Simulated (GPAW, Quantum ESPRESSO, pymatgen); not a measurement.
# PbSe (Clausthalite): is the PBE cell converged?, part 2 of 2

A determination of PbSe (Clausthalite) (doi:10.1107/S0108270187091509, 1987; from the Crystallography Open Database) has the symmetry Fm-3m by its coordinates and, in the standard setting, a = 6.1213 Å, at 298 K. Of 1 other database entry left by a screen for date, conditions and known doubts (one for each paper, copies merged, outliers from papers on other subjects dropped), 1 agrees within 0.3 % on the edges; its volume differs by +0.1 %. An edge of 6.124 Å at 300 K is reported in pmc:6486597. The calculations give a static lattice, without the thermal and zero-point expansion that the measured cell holds, so a cell somewhat smaller than measured can be the better one. Before PBE is judged against this, how far do numerical settings and the program move its result?

Plane-wave DFT relaxations.

So far. Step 4 (PBE, k-mesh 6×6×6): PBE, k-mesh 6×6×6: volume error +4.5 %, against +4.5 % for PBE; the edges move by 0.02 % at most. Step 5 (PBE, cutoff 408 eV): PBE, cutoff 408 eV: volume error +4.7 %, against +4.5 % for PBE; the edges move by 0.05 % at most.

### 6. PBE, k-mesh 10×10×10

Level of this step: DFT, PBE, plane waves, GBRV 1.5 ultrasoft potentials, scalar-relativistic, no spin, cell and ions relaxed at zero pressure, no thermal or zero-point expansion (Quantum ESPRESSO).

This run takes the base input with another k-mesh, to see whether the cell has converged in Brillouin-zone sampling.

File pw.in:

```
&control
  calculation = 'vc-relax'
  pseudo_dir = './'
  outdir = './tmp'
  disk_io = 'none'
  tstress = .true.
  tprnfor = .true.
  forc_conv_thr = 3.89e-04
  etot_conv_thr = 1.0e-4
  nstep = 60
/
&system
  ibrav = 0
  nat = 2
  ntyp = 2
  ecutwfc = 40
  ecutrho = 240
  occupations = 'smearing'
  smearing = 'fd'
  degauss = 0.00367
/
&electrons
  conv_thr = 1.0e-08
  mixing_beta = 0.4
  electron_maxstep = 120
/
&ions
/
&cell
  press_conv_thr = 0.15
/
ATOMIC_SPECIES
  Pb 207.200 pb_pbe_v1.uspp.F.UPF
  Se 78.971 se_pbe_v1.uspp.F.UPF
CELL_PARAMETERS angstrom
  0.00000000 3.06065000 3.06065000
  3.06065000 0.00000000 3.06065000
  3.06065000 3.06065000 0.00000000
ATOMIC_POSITIONS crystal
  Pb 0.00000000 0.00000000 0.00000000
  Se 0.50000000 0.50000000 0.50000000
K_POINTS automatic
  10 10 10 0 0 0
```

Run with:

```bash
$ OMP_NUM_THREADS=1 mpirun -n 4 pw.x -nk 4 -in pw.in > pw.x.log
```

The log of the run:

```text
[banner, memory and clock lines left out]
Program PWSCF v.7.5 starts

          URL

     Message from routine setup:
     using ibrav=0 with symmetry is DISCOURAGED, use correct ibrav instead

     G-vector sticks info

     bravais-lattice index     =            0
     lattice parameter (alat)  =       8.1795  a.u.
     unit-cell volume          =     386.9614 (a.u.)^3
     number of atoms/cell      =            2
[...]
Computing stress (Cartesian axis) and pressure

     negative rho (up, down):  1.523E-02 0.000E+00
          total   stress  (Ry/bohr**3)                   (kbar)     P=       -0.04
[...]
0.00000000  -0.00000030   0.00000000            0.00       -0.04        0.00
   0.00000000   0.00000000  -0.00000030            0.00        0.00       -0.04

     Message from routine punch:
     Nothing written, as per user request (disk_io='none')

     [... timings left out ...]
[key lines of the parts left out:]
!    total energy              =    -207.84262793 Ry
the Fermi energy is     7.6989 ev
convergence has been achieved in   9 iterations
```

Elapsed: 57 s, on 4 MPI ranks of Arm Neoverse N1, shared host; peak memory 0.34 GiB.

Conventional cell: a = 6.2132 Å (+1.50 %); volume 29.982 Å³ an atom.

PBE, k-mesh 10×10×10: volume error +4.6 %, against +4.5 % for PBE; the edges move by 0.01 % at most.

### 7. PBE (GPAW)

Another program, GPAW, with other potentials tests how much of the PBE result belongs to the implementation.

An ASE script drives it: GPAW 26.7.0, plane waves to 700 eV, k-mesh 8×8×8, Fermi–Dirac 0.05 eV, symmetry fixed, BFGS on atoms and cell to 0.01 eV/Å.

Run with:

```bash
$ OMP_NUM_THREADS=1 mpirun -n 4 gpaw python run.py > run.log
```

The log of the run:

```text
Step     Time          Energy          fmax
BFGS:    0 --:--:--       -8.399901        0.395593
BFGS:    1 --:--:--       -8.405933        0.314675
BFGS:    2 --:--:--       -8.416694        0.014222
BFGS:    3 --:--:--       -8.416721        0.000593
converged: True
cell: [ 4.3909  4.3909  4.3909 60.     60.     60.    ]
pressure (GPa): 0.003
```

Conventional cell: a = 6.2097 Å (+1.44 %); volume 29.931 Å³ an atom.

PBE (GPAW): volume error +4.4 %, against +4.5 % for PBE; the edges move by 0.05 % at most.

### 8. PBE, one more line

The next run changes the settings shown in the input.

pw.in, as its differences from that of step 6:

```diff
@@ -9,3 +9,3 @@
   etot_conv_thr = 1.0e-4
-  nstep = 60
+  nstep = 30
 /
@@ -20,2 +20,3 @@
   degauss = 0.00367
+  encut = 520
 /
@@ -42,2 +43,2 @@
 K_POINTS automatic
-  10 10 10 0 0 0
+  8 8 8 0 0 0
```

Run with:

```bash
$ OMP_NUM_THREADS=1 mpirun -n 4 pw.x -nk 4 -in pw.in > pw.x.log
```

The log of the run:

```text
[banner, memory and clock lines left out]
Program PWSCF v.7.5 starts

          URL

 %%%%%%%%%%%%%%%%%%%%%%%%%%%%%%%%%%%%%%%%%%%%%%%%%%%%%%%%%%%%%%%%%%%%%%%%%%%%%%
     Error in routine  read_namelists (1):
      bad line in namelist &system: "  encut = 520" (error could be in the previous line)
 %%%%%%%%%%%%%%%%%%%%%%%%%%%%%%%%%%%%%%%%%%%%%%%%%%%%%%%%%%%%%%%%%%%%%%%%%%%%%%

     stopping ...
MPI_ABORT was invoked on rank 3 in communicator MPI_COMM_WORLD
  Errorcode: 1

NOTE: invoking MPI_ABORT causes Open MPI to kill all MPI processes.
You may or may not see output from other processes, depending on
exactly when Open MPI kills them.

"abort". This may have caused other processes in the application to be
terminated by signals sent by prterun (as reported here).
```

The job ended after 0.52 s (4 MPI ranks; peak memory 0.08 GiB).

The run ended with an error.

The program's message: “Error in routine  read_namelists (1): bad line in namelist &system: "  encut = 520" (error could be in the previous line)”

The fault put into the input: keyword of another program.

The parser knows no such key and stops before any work. The cure is to delete the line or use this program's own name for the setting.

### 9. All runs together

```
                 run  Δa (%)  ΔV (%)  wall time
                 PBE   +1.49    +4.5       43 s
  PBE, cutoff 735 eV   +1.50    +4.6       57 s
   PBE, k-mesh 6×6×6   +1.47    +4.5       28 s
  PBE, cutoff 408 eV   +1.54    +4.7       25 s
PBE, k-mesh 10×10×10   +1.50    +4.6       57 s
          PBE (GPAW)   +1.44    +4.4          –
```

Quantum ESPRESSO times are on 4 MPI ranks of Arm Neoverse N1, shared host.

### 10. Summary of results

```yaml
measured_volume: 28.671 Å³ an atom
pbe_base_settings: 29.975 Å³ an atom (+4.5 %)
range_over_the_runs_of_the_table: +4.4 to +4.7 %
```

Among the runs of the table, settings and programs move the PBE volume by 0.2 points at most (PBE (GPAW)) and single edges by 0.05 %, against a volume error of +4.5 % in the base run. A denser mesh and a higher cutoff move no edge by more than 0.01 %. Across programs and their potentials the volume differs by -0.2 points (PBE (GPAW)); their own cutoffs and meshes weren't tested, so this compares set-ups and not programs. Thermal and zero-point motion add to the measured volume, from a few tenths of a percent in stiff or open networks to a few percent in soft salts, soft metals and crystals of the lightest elements. A static lattice lacks it, so the fair target lies below the measured volume, by an amount that wasn't calculated. No run shown here has spin-orbit coupling, which can matter for elements this heavy. The series held 11 more runs that this account leaves out, of which 1 used unsound settings on purpose. Their results may lie outside the ranges given here.

[Logs are printed without paths, hosts, clocks, repeated set-up lines and the standing remarks that a program may print on its own settings, such as how far it seeks lower states.]

[Hosts, paths, dates, database ids (printed as entryN), source tags and the programs' standing remarks are cut or masked in the printed files.]

[Quantum ESPRESSO's closing line is left out.]
